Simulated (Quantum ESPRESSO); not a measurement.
# Core-hole calculation of the Y L₃ edge in YN (Fm-3m), part 2 of 3

Aim: the near-edge shape at the Y L₃ edge of YN (Fm-3m), and what the core hole does to it.

Quantum ESPRESSO 7.5; X-ray absorption near-edge structure, plane-wave PAW PBE, one-electron final states by a Lanczos continued fraction.

So far. Step 2 (The field without a hole): The mesh shows no gap, so the system is treated as a metal and the core electron is put at the Fermi level (neutral cell). Step 3 (Spectrum without a core hole, Y atom 1): Main maxima below 30 eV (height): 7.2 eV (2.48), 14.4 eV (0.74), 20.2 eV (0.64) and 27.0 eV (0.65). At an L edge the dipole rule selects empty d (and weakly s) states on the absorber, and the strong line at the onset measures the empty part of its d band.

## 6. Supercell with XCH, Y atom 1

Level of this step: plane-wave PAW DFT, PBE, scalar-relativistic, self-consistent field (Quantum ESPRESSO).

The holes are 6.0 Å apart. The excited electron is kept in the cell, where it fills the lowest empty states and screens the hole.

scf.in

```
&control
   calculation='scf', prefix='x', pseudo_dir='../pp', outdir='tmp', tprnfor=.true.
/
&system
   ibrav=0, nat=12, ntyp=3, nbnd=60
   ecutwfc=44, ecutrho=360
   occupations='smearing', smearing='mv', degauss=0.015
/
&electrons
   conv_thr=1.2e-07, electron_maxstep=120
   mixing_beta=0.5
/
ATOMIC_SPECIES
Y0 1.0 Y.pbe-spn-kjpaw-2pch.UPF
Y 1.0 Y.pbe-spn-kjpaw.UPF
N 1.0 N.pbe-n-kjpaw.UPF
CELL_PARAMETERS angstrom
  2.43850000 4.87700000 2.43850000
  2.43850000 -4.87700000 2.43850000
  2.43850000 -2.43850000 -4.87700000
ATOMIC_POSITIONS crystal
Y0   0.00000000 0.00000000 0.00000000
Y    0.66666667 0.00000000 0.33333333
Y    0.50000000 0.50000000 0.00000000
Y    0.33333333 0.00000000 0.66666667
Y    0.16666667 0.50000000 0.33333333
Y    0.83333333 0.50000000 0.66666667
N    0.75000000 0.25000000 0.00000000
N    0.41666667 0.25000000 0.33333333
N    0.25000000 0.75000000 0.00000000
N    0.08333333 0.25000000 0.66666667
N    0.91666667 0.75000000 0.33333333
N    0.58333333 0.75000000 0.66666667
K_POINTS automatic
5 5 5 0 0 0
```

The run is started by

```
> OMP_NUM_THREADS=1 mpirun --oversubscribe --bind-to none -np 4 pw.x -nk 4 -in scf.in > scf.out
```

Log:

```text
     [... banner and references ...]
[banner, memory and clock lines left out]
using ibrav=0 with symmetry is DISCOURAGED, use correct ibrav instead

     G-vector sticks info

     bravais-lattice index     =            0
     lattice parameter (alat)  =      11.2875  a.u.
     unit-cell volume          =    1174.2110 (a.u.)^3
     number of atoms/cell      =           12
     number of atomic types    =            3
     number of electrons       =        97.00
     number of Kohn-Sham states=           60
     kinetic-energy cutoff     =      44.0000  Ry
     charge density cutoff     =     360.0000  Ry
     scf convergence threshold =      1.2E-07
     mixing beta               =       0.5000
     number of iterations used =            8  plain     mixing
     Exchange-correlation= SLA  PW   PBX  PBC
                           (   1   4   3   4   0   0   0)

     celldm(1)=  11.287487  celldm(2)=   0.000000  celldm(3)=   0.000000
     celldm(4)=   0.000000  celldm(5)=   0.000000  celldm(6)=   0.000000

     crystal axes: (cart. coord. in units of alat)
               a(1) = (   0.408248   0.816497   0.408248 )
               a(2) = (   0.408248  -0.816497   0.408248 )
               a(3) = (   0.408248  -0.408248  -0.816497 )

     reciprocal axes: (cart. coord. in units 2 pi/alat)
               b(1) = (  1.020621  0.612372  0.204124 )
               b(2) = (  0.612372 -0.612372  0.612372 )
               b(3) = (  0.816497  0.000000 -0.816497 )

     ../pp/Y.pbe-spn-kjpaw-2pch.UPF
     Pseudo is Projector augmented-wave + core cor, Zval = 12.0
     Shape of augmentation charge: PSQ
     Using radial grid of 1223 points,  6 beta functions with:
[...]
End of self-consistent calculation

          k = 0.0000 0.0000 0.0000 (  5783 PWs)   bands (ev):

   -34.7438 -28.3360 -28.2180 -28.2164 -28.2135 -28.1793 -13.7228 -13.7175
   -13.7106  -9.0384  -8.8369  -8.7623  -8.6537  -8.6442  -8.6242  -8.4845
    -8.4115  -8.2612  -8.2068  -8.1952  -8.1480  -8.0574  -8.0543  -8.0483
    -0.7020   0.3577   0.3627   0.4303   0.4323   1.0224   8.1060   9.3363
     9.3881   9.4330   9.5667   9.8646   9.8803  10.3636  10.3840  10.4737
    10.5021  10.5225  10.5228  10.5981  10.6569  12.2315  12.2321  12.2330
    14.5699  14.6988  14.6998  15.7574  15.9735  16.0839  16.2330  16.4135
    16.5707  16.6926  16.7370  16.7716

     [... bands of 38 further k-points ...]

     the Fermi energy is    13.4179 ev

!    total energy              =   -1874.18147109 Ry
     total all-electron energy =    -41128.971777 Ry
     estimated scf accuracy    <       0.00000007 Ry
     smearing contrib. (-TS)   =      -0.00027683 Ry
     internal energy E=F+TS    =   -1874.18119426 Ry

     The total energy is F=E-TS. E is the sum of the following terms:
     one-electron contribution =     -37.04572118 Ry
     hartree contribution      =      77.97735519 Ry
     xc contribution           =    -142.52272744 Ry
     ewald contribution        =    -526.22985531 Ry
     one-center paw contrib.   =   -1246.36024552 Ry

     convergence has been achieved in  12 iterations

     Forces acting on atoms (cartesian axes, Ry/au):

     atom    1 type  1   force =    -0.00000000    0.00000000    0.00000000
     atom    2 type  2   force =    -0.00004082    0.00000000    0.00004082
     atom    3 type  2   force =     0.00000000    0.00000000    0.00000000
[...]
atom   11 type  3   force =    -0.00064841    0.00051004    0.03713051
     atom   12 type  3   force =     0.03713051    0.00051004   -0.00064841

     Total force =     0.091257     Total SCF correction =     0.000410

     XML data file, charge density, pseudopotentials, collected wavefunctions
```

It took 1.9 min on 4 MPI ranks of Arm Neoverse V1, shared host; peak memory 0.3 GiB.

Energy with the hole: -559588.169 eV, cores included.

## 7. Spectrum with XCH, Y atom 1

The Lanczos recursion gives the spectrum without computing empty bands; each polarisation needs a run of its own on the full k mesh. xe0 is set between filled and empty states, and states below it are cut, here at the Fermi level, which holds the excited electron. The file of filecore holds the core orbital, taken from the hole-free data set.

xspectra.in

```
&input_xspectra
   calculation='xanes_dipole', edge='L3'
   prefix='x', outdir='tmp', xiabs=1, xe0=13.4179
   xonly_plot=.false., x_save_file='xanes.sav'
   xniter=3000, xcheck_conv=20, xerror=0.005
   xcoordcrys=.false., xepsilon(1)=1, xepsilon(2)=0, xepsilon(3)=0
/
&plot
   xnepoint=413, xemin=-10, xemax=45, terminator=.true., cut_occ_states=.true.
   xgamma=0.4
/
&pseudos
   filecore='../Y.wfc'
/
&cut_occ
   cut_desmooth=0.1, cut_stepl=0.05, cut_stepu=0.05, cut_ierror=1e-5
/
5 4 5 0 0 0
```

xspectra_1.in, as its differences from xspectra.in of step 7:

```diff
@@ -5,3 +5,3 @@
    xniter=3000, xcheck_conv=20, xerror=0.005
-   xcoordcrys=.false., xepsilon(1)=1, xepsilon(2)=0, xepsilon(3)=0
+   xcoordcrys=.false., xepsilon(1)=0, xepsilon(2)=1, xepsilon(3)=0
 /
```

The run is started by

```
> OMP_NUM_THREADS=1 mpirun --oversubscribe --bind-to none -np 4 xspectra.x -nk 4 -in xspectra.in > xspectra.out
```

Log:

```text
     [... banner and references ...]
Reading input_file

     calculation: xanes_dipole

     xepsilon  [cartesian coordinates]:   1.000000   0.000000   0.000000

     xonly_plot: FALSE
        => complete calculation: Lanczos + spectrum plot

     filecore (core-wavefunction file): ../Y.wfc

     main plot parameters:
        cut_occ_states: TRUE
        gamma_mode:  constant
        -> using xgamma [eV]:  0.40
        xemin [eV]: -10.00
        xemax [eV]:  45.00
        xnepoint:  413
        xe0 [eV]:  13.417900 (energy zero read in input file)

     WARNING: variable ef_r is obsolete

                      Reading SCF save directory: x.save

     tmp/x.save/

     Exchange-correlation= PBE
                           (   1   4   3   4   0   0   0)

     G-vector sticks info

                           Getting the Fermi energy

     From SCF save directory:
        ehomo [eV]:   13.7462 (highest occupied level)
        elumo [eV]:   13.8040 (lowest occupied level)
        ef    [eV]:   13.7462

     -> ef (in eV) will be written in x_save_file

                           Energy zero of the spectrum

     -> ef will NOT be used as energy zero of the spectrum
       (because xe0 read in input file)

     G-vector sticks info

     bravais-lattice index     =            0
     lattice parameter (alat)  =      11.2875  a.u.
     unit-cell volume          =    1174.2110 (a.u.)^3
     number of atoms/cell      =           12
     number of atomic types    =            3
     number of electrons       =        97.00
     number of Kohn-Sham states=           60
     kinetic-energy cutoff     =      44.0000  Ry
     charge density cutoff     =     360.0000  Ry
     Exchange-correlation= PBE
                           (   1   4   3   4   0   0   0)

     celldm(1)=  11.287487  celldm(2)=   0.000000  celldm(3)=   0.000000
     celldm(4)=   0.000000  celldm(5)=   0.000000  celldm(6)=   0.000000

     crystal axes: (cart. coord. in units of alat)
               a(1) = (   0.408248   0.816497   0.408248 )
               a(2) = (   0.408248  -0.816497   0.408248 )
               a(3) = (   0.408248  -0.408248  -0.816497 )

     reciprocal axes: (cart. coord. in units 2 pi/alat)
               b(1) = (  1.020621  0.612372  0.204124 )
               b(2) = (  0.612372 -0.612372  0.612372 )
               b(3) = (  0.816497  0.000000 -0.816497 )

     ../pp/Y.pbe-spn-kjpaw-2pch.UPF
     Pseudo is Projector augmented-wave + core cor, Zval = 12.0
     Shape of augmentation charge: PSQ
     Using radial grid of 1223 points,  6 beta functions with:
                l(1) =   0
                l(2) =   0
                l(3) =   1
                l(4) =   1
                l(5) =   2
[...]
Q(r) pseudized with 0 coefficients

     ../pp/Y.pbe-spn-kjpaw.UPF
     Pseudo is Projector augmented-wave + core cor, Zval = 11.0
     Shape of augmentation charge: PSQ
     Using radial grid of 1223 points,  6 beta functions with:
[...]
Q(r) pseudized with 0 coefficients

     ../pp/N.pbe-n-kjpaw.UPF
     Pseudo is Projector augmented-wave + core cor, Zval =  5.0
     Shape of augmentation charge: PSQ
     Using radial grid of 1085 points,  4 beta functions with:
[...]
l(2) =   0
                l(3) =   1
                l(4) =   1
     Q(r) pseudized with 0 coefficients

     atomic species   valence    mass     pseudopotential
     Y0               12.00     1.00000     Y ( 1.00)
     Y                11.00     1.00000     Y ( 1.00)
     N                 5.00     1.00000     N ( 1.00)

      4 Sym. Ops., with inversion, found

   Cartesian axes

     site n.     atom                  positions (alat units)
         1        Y0     tau(   1) = (   0.0000000   0.0000000   0.0000000  )
         2        Y      tau(   2) = (   0.4082483   0.4082483   0.0000000  )
         3        Y      tau(   3) = (   0.4082483   0.0000000   0.4082483  )
         4        Y      tau(   4) = (   0.4082483  -0.0000000  -0.4082483  )
[...]
10        N      tau(  10) = (   0.4082483  -0.4082483  -0.4082483  )
        11        N      tau(  11) = (   0.8164966   0.0000000   0.4082483  )
        12        N      tau(  12) = (   0.8164966  -0.4082483  -0.0000000  )

     number of k points=   100  Marzari-Vanderbilt smearing, width (Ry)=  0.0150

     Number of k-points >= 100: set verbosity='high' to print them.

     Dense  grid:   135093 G-vectors     FFT dimensions: (  72,  72,  72)

     Smooth grid:    46219 G-vectors     FFT dimensions: (  48,  48,  48)

     The potential is recalculated from file :
     tmp/x.save/charge-density

     Starting wfcs are  102 atomic wfcs
     Checking if some PAW data can be deallocated...

               Reading core wavefunction file for the absorbing atom

     ../Y.wfc successfully read

                              Attributing the PAW radii
                     for the absorbing atom [units: Bohr radius]

        PAW proj 1: r_paw(l= 0)= 2.10  (1.5*r_cut)
        PAW proj 2: r_paw(l= 0)= 2.10  (1.5*r_cut)
        PAW proj 3: r_paw(l= 1)= 2.40  (1.5*r_cut)
        PAW proj 4: r_paw(l= 1)= 2.40  (1.5*r_cut)
        PAW proj 5: r_paw(l= 2)= 2.70  (1.5*r_cut)
        PAW proj 6: r_paw(l= 2)= 2.70  (1.5*r_cut)

        NB: The calculation will not necessary use all these r_paw values.
            - For a edge in the electric-dipole approximation,
              only the r_paw(l=1) values are used.
            - For a K edge in the electric-quadrupole approximation,
              only the r_paw(l=2) values are used.

            - For a L2 or L3 edge in the electric-quadrupole approximation,

              all projectors (s, p and d) are used.

                          Starting XANES calculation
                     in the electric dipole approximation
     Method of calculation based on the Lanczos recursion algorithm
        - STEP 1: Construction of a kpoint-dependent Lanczos basis,
          in which the Hamiltonian is tridiagonal (each 'iter'
          corresponds to the calculation of one more Lanczos vector)
        - STEP 2: Calculation of the cross-section as a continued fraction
          averaged over the k-points.

     ... Begin STEP 1 ...

        Radial transition matrix element(s) used in the calculation of the
        initial vector of the Lanczos basis (|tilde{phi}_abs> normalized)
l =  2    Radial matrix element proj. ( 1)=    0.02868043
l =  2    Radial matrix element proj. ( 2)=    0.03565509
l =  0    Radial matrix element proj. ( 1)=    0.00957046
l =  0    Radial matrix element proj. ( 2)=    0.01093332
NB: the    25 k-point are not all listed below because npool=  4

               Lanczos Number                 1  of            4

        |-------------------------------------------------------------
        ! k-point #     1:  ( 0.0000,  0.0000,  0.0000),  0.0200,   1
        |-------------------------------------------------------------
        |   Norm of the initial Lanczos vector: 0.20514168E-01
        |   Estimated error at iter     20:   1.00589193
        |   Estimated error at iter     40:   0.36106059
        |   Estimated error at iter     60:   0.29157448
        |   Estimated error at iter     80:   0.30513618
        |   Estimated error at iter    100:   0.22798756
[...]
!   => CONVERGED at iter    420 with error=  0.00239492
        |-------------------------------------------------------------
        ! k-point #     2:  ( 0.1633,  0.0000, -0.1633),  0.0200,   1
        |-------------------------------------------------------------
        |   Norm of the initial Lanczos vector: 0.20514064E-01
[...]
|   Estimated error at iter    440:   0.01353566
        |   Estimated error at iter    460:   0.00792643
        |   Estimated error at iter    480:   0.00622880
        !   => CONVERGED at iter    500 with error=  0.00360959
        |-------------------------------------------------------------
     [... 97 further k-points ...]
        ! k-point #    25:  ( 0.8573,  0.1225, -0.6124),  0.0200,   1
        |-------------------------------------------------------------
        |   Norm of the initial Lanczos vector: 0.20514138E-01

     Results of STEP 1 successfully written in x_save_file
     x_save_file name:
     ->  xanes.sav
     x_save_file version:  2

     ... End STEP 1 ...

     ... Begin STEP 2 ...

     The spectrum is calculated using the following parameters:
        xe0 [eV]:   13.4179
        the occupied states are elimintate from the spectrum
        xemin [eV]: -10.00
        xemax [eV]:  45.00
        xnepoint:  413
        constant broadening parameter [eV]:    0.400
        Core level energy [eV]:  -2080.
         (from electron binding energy of neutral atoms in X-ray data booklet)

     Cross-section successfully written in xanes.dat

     ... End STEP 2 ...

                                END JOB XSpectra
```

Elapsed: 9.9 min, on 4 MPI ranks; peak memory 0.2 GiB.

The Y L₃ spectrum, Y atom 1, excited-electron core hole (neutral cell) (energy from the energy zero of the input (xe0, at the border of filled and empty states); intensity scaled to a mean of 1 over the first 20 eV; folded afterwards to Lorentzian half width 0.75 eV up to 4 eV, rising linearly to 1.75 eV at 25 eV; the points at xe0, where the cut of filled states can leave a spike, are interpolated):

| E (eV) | intensity |
| --- | --- |
| -2.0 | 0.20 |
| -1.0 | 0.36 |
| 0.0 | 0.87 |
| 1.0 | 1.75 |
| 2.0 | 1.84 |
| 3.0 | 2.51 |
| 4.0 | 3.29 |
| 5.0 | 2.02 |
| 6.0 | 1.21 |
| 7.0 | 0.77 |
| 8.0 | 0.60 |
| 9.0 | 0.50 |
| 10.0 | 0.46 |
| 11.0 | 0.46 |
| 12.0 | 0.51 |
| 13.0 | 0.58 |
| 14.0 | 0.49 |
| 15.0 | 0.41 |
| 16.0 | 0.38 |
| 17.0 | 0.43 |
| 18.0 | 0.52 |
| 19.0 | 0.52 |
| 20.0 | 0.47 |
| 21.0 | 0.45 |
| 22.0 | 0.44 |
| 23.0 | 0.45 |
| 24.0 | 0.51 |
| 25.0 | 0.56 |
| 26.0 | 0.55 |
| 27.0 | 0.48 |
| 28.0 | 0.42 |
| 29.0 | 0.41 |
| 30.0 | 0.44 |
| 31.0 | 0.50 |
| 32.0 | 0.55 |

Main maxima below 30 eV (height): 3.9 eV (3.32), 13.0 eV (0.58), 18.4 eV (0.54) and 25.4 eV (0.57). 

## 8. Reference energy of the supercell

The cell and mesh change for the next run, so it gets a reference energy of its own.

scf.in

```
&control
   calculation='scf', prefix='x', pseudo_dir='../pp', outdir='tmp', tprnfor=.true.
/
&system
   ibrav=0, nat=4, ntyp=2, nbnd=20
   ecutwfc=44, ecutrho=360
   occupations='smearing', smearing='mv', degauss=0.015
/
&electrons
   conv_thr=4.0e-08, electron_maxstep=120
   mixing_beta=0.5
/
ATOMIC_SPECIES
Y 1.0 Y.pbe-spn-kjpaw.UPF
N 1.0 N.pbe-n-kjpaw.UPF
CELL_PARAMETERS angstrom
  0.00000000 -2.43850000 -2.43850000
  0.00000000 -2.43850000 2.43850000
  -4.87700000 0.00000000 0.00000000
ATOMIC_POSITIONS crystal
Y    0.00000000 0.00000000 0.00000000
Y    0.50000000 0.50000000 0.50000000
N    0.00000000 0.00000000 0.50000000
N    0.50000000 0.50000000 0.00000000
K_POINTS automatic
7 7 5 0 0 0
```

The run is started by

```
> OMP_NUM_THREADS=1 mpirun --oversubscribe --bind-to none -np 4 pw.x -nk 4 -in scf.in > scf.out
```

Log:

```text
     [... banner and references ...]
[banner, memory and clock lines left out]
Found identity + ( -0.5000 -0.5000 -0.5000) symmetry
     This is a supercell, fractional translations are disabled
     using ibrav=0 with symmetry is DISCOURAGED, use correct ibrav instead

     G-vector sticks info

     bravais-lattice index     =            0
     lattice parameter (alat)  =       6.5168  a.u.
     unit-cell volume          =     391.4037 (a.u.)^3
[...]
convergence has been achieved in  21 iterations

     Forces acting on atoms (cartesian axes, Ry/au):

     atom    1 type  1   force =     0.00000000   -0.00000000    0.00000000
     atom    2 type  1   force =     0.00000000   -0.00000000    0.00000000
     atom    3 type  2   force =     0.00000000   -0.00000000    0.00000000
     atom    4 type  2   force =     0.00000000   -0.00000000    0.00000000

     Total force =     0.000000     Total SCF correction =     0.000000

     XML data file, charge density, pseudopotentials, collected wavefunctions
[key lines of the parts left out:]
!    total energy              =    -622.14769490 Ry
the Fermi energy is    12.2921 ev
```

Wall time 21 s (4 MPI ranks); peak memory 0.1 GiB.

(Part 2 of 3 ends here.)

[Banner, clock and machine lines of the logs are left out without a mark of their own.]

[Logs are printed without paths, hosts, clocks, repeated set-up lines and the standing remarks that a program may print on its own settings, such as how far it seeks lower states.]

[Hosts, paths, dates, database ids (printed as entryN), source tags and the programs' standing remarks are cut or masked in the printed files.]

[Lists of maxima count a maximum above −3 eV only where it reaches 4 % of the highest in the window and stands out from its surroundings by 2 % of it (1.5 % where it reaches 55 %); shoulders and weaker maxima are passed over, and of the rest the first, up to two pre-edge ones and the few strongest are named.]
